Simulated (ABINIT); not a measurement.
## A GW chain in ABINIT: CaO2 (I4/mmm)

Wanted: ground state, empty states, screening and self-energy for CaO2 (I4/mmm).

Program: ABINIT 10.8.3. Level of theory: PBEsol and many-body steps on it, plane waves. Results are calculated unless marked as measured.

This is a report of a sequence of runs, with most program output left out.

## (1) Starting point

It takes space group I4/mmm (No. 139, tetragonal). Conventional cell: a = 3.280 Å, b = 3.280 Å, c = 6.715 Å, α = 90.00°, β = 90.00°, γ = 90.00°. Nearest to Ca lie 10 O at 2.44 to 2.61 Å. O has 1 O at 1.50 Å and 5 Ca at 2.44 to 2.61 Å nearest. Farther neighbours and most contacts between anions are not listed.

The cell and positions are those that the Materials Project relaxed with its own functionals (PBE, PBE+U or r2SCAN), kept fixed.

## (2) Ground state

This step: ABINIT 10.8.3; DFT, PBEsol, plane waves, norm-conserving pseudopotentials.

The ground-state density comes first.

run.abi reads:

```
acell 3*1.0 Angstrom
rprim 
  -1.640122151100 1.640122151100 3.357568460000
  1.640122151100 -1.640122151100 3.357568460000
  1.640122151100 1.640122151100 -3.357568460000
ntypat 2
znucl 20 8
natom 3
typat 1 2 2
xred 
  0.500000000000 0.500000000000 0.000000000000
  0.887950980000 0.887950980000 0.000000000000
  0.112049020000 0.112049020000 0.000000000000
pp_dirpath "pseudos"
pseudos "Ca.upf, O.upf"
ecut 36
ngkpt 8 8 8
nshiftk 1
shiftk 0 0 0
kptopt 1
chksymbreak 0
nband 16
occopt 1
tolvrs 1e-10
nstep 60
prtwf 0
optforces 0
optstress 0
indata_prefix "in"
outdata_prefix "out"
tmpdata_prefix "tmp"
```

Started as:

```sh
$ OMP_NUM_THREADS=1 mpirun -n 8 abinit run.abi > log
```

Elapsed: 20 s, on 8 MPI ranks of Arm Neoverse V1, shared host; peak memory 0.71 GiB.

This step gave:

| Property | Result |
| --- | --- |
| total energy | -1950.0706 eV |
| gap | 2.769 eV |
| k of the valence top | -0.375, 0.375, 0.375 |
| k of the conduction bottom | -0.375, -0.375, 0.375 |
| least direct gap | 2.930 eV |

The gap is indirect, with the least direct gap 0.16 eV higher.

## (3) Bands along the symmetry lines

Levels along a band path, at the cheap level, show where the edges lie and whether the meshes to come will hold them.

run.abi reads:

```
acell 3*1.0 Angstrom
rprim 
  -1.640122151100 1.640122151100 3.357568460000
  1.640122151100 -1.640122151100 3.357568460000
  1.640122151100 1.640122151100 -3.357568460000
ntypat 2
znucl 20 8
natom 3
typat 1 2 2
xred 
  0.500000000000 0.500000000000 0.000000000000
  0.887950980000 0.887950980000 0.000000000000
  0.112049020000 0.112049020000 0.000000000000
pp_dirpath "pseudos"
pseudos "Ca.upf, O.upf"
ecut 36
iscf -2
irdden 1
kptopt 0
nkpt 76
kpt 
  0.00000000 0.00000000 0.00000000
  0.00000000 0.00000000 0.06250000
  0.00000000 0.00000000 0.12500000
  0.00000000 0.00000000 0.18750000
  0.00000000 0.00000000 0.25000000
  0.00000000 0.00000000 0.31250000
  0.00000000 0.00000000 0.37500000
  0.00000000 0.00000000 0.43750000
  0.00000000 0.00000000 0.50000000
  0.03125000 0.03125000 0.46875000
  0.06250000 0.06250000 0.43750000
  0.09375000 0.09375000 0.40625000
  0.12500000 0.12500000 0.37500000
  0.15625000 0.15625000 0.34375000
  0.18750000 0.18750000 0.31250000
  0.21875000 0.21875000 0.28125000
  0.25000000 0.25000000 0.25000000
  0.21875000 0.28125000 0.21875000
  0.18750000 0.31250000 0.18750000
  0.15625000 0.34375000 0.15625000
  0.12500000 0.37500000 0.12500000
  0.09375000 0.40625000 0.09375000
  0.06250000 0.43750000 0.06250000
  0.03125000 0.46875000 0.03125000
  0.00000000 0.50000000 0.00000000
  0.00000000 0.43750000 0.00000000
  0.00000000 0.37500000 0.00000000
  0.00000000 0.31250000 0.00000000
  0.00000000 0.25000000 0.00000000
  0.00000000 0.18750000 0.00000000
  0.00000000 0.12500000 0.00000000
  0.00000000 0.06250000 0.00000000
  0.00000000 0.00000000 0.00000000
  0.06250000 0.06250000 -0.06250000
  0.12500000 0.12500000 -0.12500000
  0.18750000 0.18750000 -0.18750000
  0.25000000 0.25000000 -0.25000000
  0.31250000 0.31250000 -0.31250000
  0.37500000 0.37500000 -0.37500000
  0.43750000 0.43750000 -0.43750000
  0.50000000 0.50000000 -0.50000000
  0.47620680 0.52379320 -0.47620680
  0.45241360 0.54758639 -0.45241360
  0.42862041 0.57137959 -0.42862041
  0.40482721 0.59517279 -0.40482721
  0.38103401 0.61896599 -0.38103401
  0.35724081 0.64275919 -0.35724081
  0.33344762 0.66655238 -0.33344762
  0.30965442 0.69034558 -0.30965442
  -0.30965442 0.30965442 0.30965442
  -0.27094762 0.27094762 0.27094762
  -0.23224081 0.23224081 0.23224081
  -0.19353401 0.19353401 0.19353401
  -0.15482721 0.15482721 0.15482721
  -0.11612041 0.11612041 0.11612041
  -0.07741360 0.07741360 0.07741360
  -0.03870680 0.03870680 0.03870680
  0.00000000 0.00000000 0.00000000
  0.00000000 0.00000000 0.50000000
  -0.01491360 0.01491360 0.50000000
  -0.02982721 0.02982721 0.50000000
  -0.04474082 0.04474082 0.50000000
  -0.05965442 0.05965442 0.50000000
  -0.07456802 0.07456802 0.50000000
  -0.08948163 0.08948163 0.50000000
  -0.10439524 0.10439524 0.50000000
  -0.11930884 0.11930884 0.50000000
  0.50000000 0.50000000 -0.11930884
  0.50000000 0.50000000 -0.16689524
  0.50000000 0.50000000 -0.21448163
  0.50000000 0.50000000 -0.26206803
  0.50000000 0.50000000 -0.30965442
  0.50000000 0.50000000 -0.35724082
  0.50000000 0.50000000 -0.40482721
  0.50000000 0.50000000 -0.45241361
  0.50000000 0.50000000 -0.50000000
istwfk *1
nband 18
nbdbuf 2
tolwfr 1e-08
nstep 40
prtwf 0
prtvol 0
indata_prefix "in"
outdata_prefix "out"
tmpdata_prefix "tmp"
```

Elapsed: 14 s, on 8 MPI ranks; peak memory 0.63 GiB.

Numbers from this step:

| Item | Value |
| --- | --- |
| gap | 2.756 eV |
| k of the valence top | 0.4048, 0.5952, -0.4048 |
| k of the conduction bottom | 0.3125, 0.3125, -0.3125 |
| least direct gap | 2.917 eV |

The gap is 2.756 eV, −0.013 eV from the run before at this level.

The electronic bands at the labelled points (eV, zero at the top of the highest filled band):

```csv
point,band 8,band 9,band 10,band 11,band 12,band 13,band 14,band 15
Γ,-3.43,-3.43,-1.15,-1.15,3.62,4.40,5.57,6.86
halfway,-4.71,-3.76,-2.00,-0.46,4.23,6.01,6.68,6.83
X,-4.74,-3.87,-2.72,-0.70,3.94,7.12,7.44,7.61
halfway,-4.67,-4.12,-2.32,-0.96,3.54,7.12,7.59,7.61
P,-4.45,-4.45,-1.60,-1.60,3.20,7.12,7.56,7.56
halfway,-4.91,-4.40,-1.29,-1.02,3.11,6.68,7.23,7.28
N,-5.40,-4.44,-0.93,-0.24,3.00,5.69,6.45,6.93
halfway,-4.43,-3.97,-1.12,-0.71,3.68,4.85,6.66,7.10
Γ,-3.43,-3.43,-1.15,-1.15,3.62,4.40,5.57,6.86
halfway,-3.70,-3.70,-0.55,-0.55,2.92,3.29,5.90,7.05
M,-3.88,-3.88,-0.01,-0.01,2.92,3.00,6.16,7.13
halfway,-4.34,-4.09,-0.32,0.00,3.19,3.90,6.58,6.84
S,-4.82,-4.41,-0.89,-0.08,3.71,5.80,5.94,6.81
jump to S0,-4.82,-4.41,-0.89,-0.08,3.71,5.80,5.94,6.81
halfway,-4.60,-4.09,-1.32,-0.71,4.22,5.43,6.63,6.86
Γ,-3.43,-3.43,-1.15,-1.15,3.62,4.40,5.57,6.86
jump to X,-4.74,-3.87,-2.72,-0.70,3.94,7.12,7.44,7.61
halfway,-4.72,-3.98,-2.59,-0.68,3.91,7.20,7.42,7.49
R,-4.68,-4.24,-2.24,-0.61,3.84,7.17,7.27,7.45
jump to G,-4.68,-4.24,-2.24,-0.61,3.84,7.17,7.27,7.45
halfway,-4.50,-4.28,-0.58,-0.23,3.39,4.70,6.46,6.77
M,-3.88,-3.88,-0.01,-0.01,2.92,3.00,6.16,7.13
```

## (4) Empty states on the mesh, 4×4×4 mesh, 29 bands

The sums over transitions need many empty states on a uniform mesh; this step solves for them.

run.abi reads:

```
acell 3*1.0 Angstrom
rprim 
  -1.640122151100 1.640122151100 3.357568460000
  1.640122151100 -1.640122151100 3.357568460000
  1.640122151100 1.640122151100 -3.357568460000
ntypat 2
znucl 20 8
natom 3
typat 1 2 2
xred 
  0.500000000000 0.500000000000 0.000000000000
  0.887950980000 0.887950980000 0.000000000000
  0.112049020000 0.112049020000 0.000000000000
pp_dirpath "pseudos"
pseudos "Ca.upf, O.upf"
ecut 36
ngkpt 4 4 4
nshiftk 1
shiftk 0 0 0
kptopt 1
chksymbreak 0
iscf -2
irdden 1
istwfk *1
nband 29
nbdbuf 4
tolwfr 1e-09
nstep 60
prtvol 0
indata_prefix "in"
outdata_prefix "out"
tmpdata_prefix "tmp"
```

It took 5.8 s on 8 MPI ranks; peak memory 0.58 GiB.

Numbers from this step:

| Property | Result |
| --- | --- |
| gap | 2.935 eV |
| k of the valence top | 0.5, 0.5, 0.5 |
| k of the conduction bottom | -0.25, -0.25, 0.25 |
| least direct gap | 2.936 eV |
| k points computed | 13 |
| lowest point of the top converged band, above the valence top | 21.63 eV |

On this mesh the gap is 2.935 eV. The earlier step found 2.769 eV, so this mesh misses an edge.

## (5) Screening, 4×4×4 mesh, 25 bands, screening to 87.1 eV

The RPA dielectric matrix is built and inverted for each q.

This step: RPA screening on PBEsol, plane waves, norm-conserving pseudopotentials.

run.abi: that of step 4 with these lines changed.

```diff
@@ -21,10 +21,11 @@
 chksymbreak 0
-iscf -2
-irdden 1
 istwfk *1
-nband 29
-nbdbuf 4
-tolwfr 1e-09
-nstep 60
-prtvol 0
+occopt 1
+irdwfk 1
+optdriver 3
+nband 25
+ecuteps 3.2
+inclvkb 2
+awtr 1
+symchi 1
 indata_prefix "in"
```

Wall time 17 s (8 MPI ranks); peak memory 2.8 GiB; 2.3 min of CPU time.

This step gave:

| Item | Value |
| --- | --- |
| ε∞ with local fields, on this mesh, along the program's q direction | 3.287 |
| the same without local fields | 3.522 |
| plasma frequency | 28.98 eV |
| plane waves in the screening matrix | 69 |

Local fields lower ε∞ by 7 %. On a Γ-centred mesh this coarse the value itself is usually too large, while a short band sum pulls it down.

## (6) Self-energy, 4×4×4 mesh, 25 bands, screening to 87.1 eV

The self-energy is evaluated for the states that the input lists, and the levels follow from it, in one-shot runs by the linearised quasiparticle equation.

This step: G0W0 on PBEsol, plane waves, norm-conserving pseudopotentials.

run.abi: that of step 5 with these lines changed.

```diff
@@ -24,8 +24,19 @@
 irdwfk 1
-optdriver 3
+optdriver 4
 nband 25
+gwcalctyp 0
+ecutsigx 36
+symsigma 1
+nkptgw 3
+kptgw 
+  0.5000000000 0.5000000000 0.5000000000
+  -0.2500000000 -0.2500000000 0.2500000000
+  0.0000000000 0.0000000000 0.0000000000
+bdgw 
+  10 13
+  10 13
+  10 13
 ecuteps 3.2
-inclvkb 2
-awtr 1
-symchi 1
+irdscr 1
+ppmodel 1
 indata_prefix "in"
```

The job ended after 16 s (8 MPI ranks; peak memory 11 GiB; 2.2 min of CPU time).

This step gave:

```
G0W0 gap on the points computed              : 5.842 eV
starting gap on the mesh                     : 2.935 eV
k of the valence top                         : 0.5, 0.5, 0.5
k of the conduction bottom                   : 0.5, 0.5, 0.5
Z at the valence top                         : 0.796
Z at the conduction bottom                   : 0.808
least direct G0W0 gap on the computed points : 5.842 eV
```

The gap on the mesh goes from 2.93 eV to 5.84 eV, a correction of +2.91 eV. The start differs from the 2.77 eV found before because the two sample other k points.

Limits: finite bands, cutoff and mesh; coarse k mesh. v1 is the top filled band, c1 the lowest empty one. Levels before and after the correction, in eV, zero at the valence-band top of each column:

```csv
,conduction bottom,valence top
Kohn-Sham,2.93,0.00
G0W0,5.84,0.00
```

```csv
,level,energy (eV)
Kohn-Sham,(0.5 0.5 0.5) v2-v1,0.000
Kohn-Sham,(0.5 0.5 0.5) c1,2.936
Kohn-Sham,(0.5 0.5 0.5) c2,3.017
G0W0,(0.5 0.5 0.5) v2-v1,0.000
G0W0,(0.5 0.5 0.5) c1,5.842
G0W0,(0.5 0.5 0.5) c2,6.083
```

## (7) Where the time went

Times are wall times on 8 MPI ranks of Arm Neoverse V1, shared host, good to a factor of about two.

```csv
step,time,share,memory (GiB)
ground state,20 s,27 %,0.71
bands along the symmetry lines,14 s,19 %,0.63
empty states on the mesh,5.8 s,8 %,0.58
screening,17 s,23 %,2.8
self-energy,16 s,22 %,11
```

## (8) What came out

```yaml
pbesol_gap: 2.76 eV, indirect
g0w0_gap_on_the_mesh: 5.84 eV
g0w0_gap_over_the_zone_rigid_shift: 5.66 eV
gw_settings: 4×4×4 mesh, 25 bands, screening to 87.1 eV, Godby-Needs plasmon pole
known_limits: not at the basis limit; coarse k mesh
```

What this shows: G0W0 moves the gap on the mesh from 2.93 eV to 5.84 eV (+2.91 eV), with Z of 0.80 and 0.81 at the edges. The mesh misses the band edges by 0.18 eV in all; a rigid shift gives 5.66 eV for the zone. Local fields lower the RPA ε∞ on this mesh from 3.52 to 3.29; a Γ-centred mesh this coarse tends to raise both, most where the direct gap is narrow, while a short band sum lowers them. Only 3 of the mesh's irreducible points were corrected, so a valley elsewhere could overtake. Bands and cutoff are finite, so the gap is not at the basis limit. The miss can reach some tenths of an eV and take either sign; the mesh is an error of its own. In the G0W0 run levels were corrected at 3 k points alone, so a gap called «on the mesh» is the least over those, and an edge elsewhere would be missed. A denser mesh or path gives a starting gap of 2.76 eV: the GW mesh misses a band edge, so its gaps are not the fundamental one. The 4×4×4 mesh is coarse for this cell, which bears on the long-range parts of exchange and screening.

[Paths, hosts, dates, memory and timing lines, banners, echoed tables and standing remarks are left out of the program output.]

[Logs are printed without paths, hosts, clocks, repeated set-up lines and the standing remarks that a program may print on its own settings, such as how far it seeks lower states.]

[Runs of the session that timed out or met a known fault of the program may be left out.]

[Hosts, paths, dates, database ids (printed as entryN), source tags and the programs' standing remarks are cut or masked in the printed files.]

[G0W0 gaps are taken among the corrected bands and points alone; a level outside them can change the order at an edge.]

[Where the unnamed code stands beside ABINIT at settings called matched, ABINIT's density can come from a denser mesh and the files from another edition; pairs whose starting gaps differed by over 0.03 eV were left out, so agreement reads better than it is.]
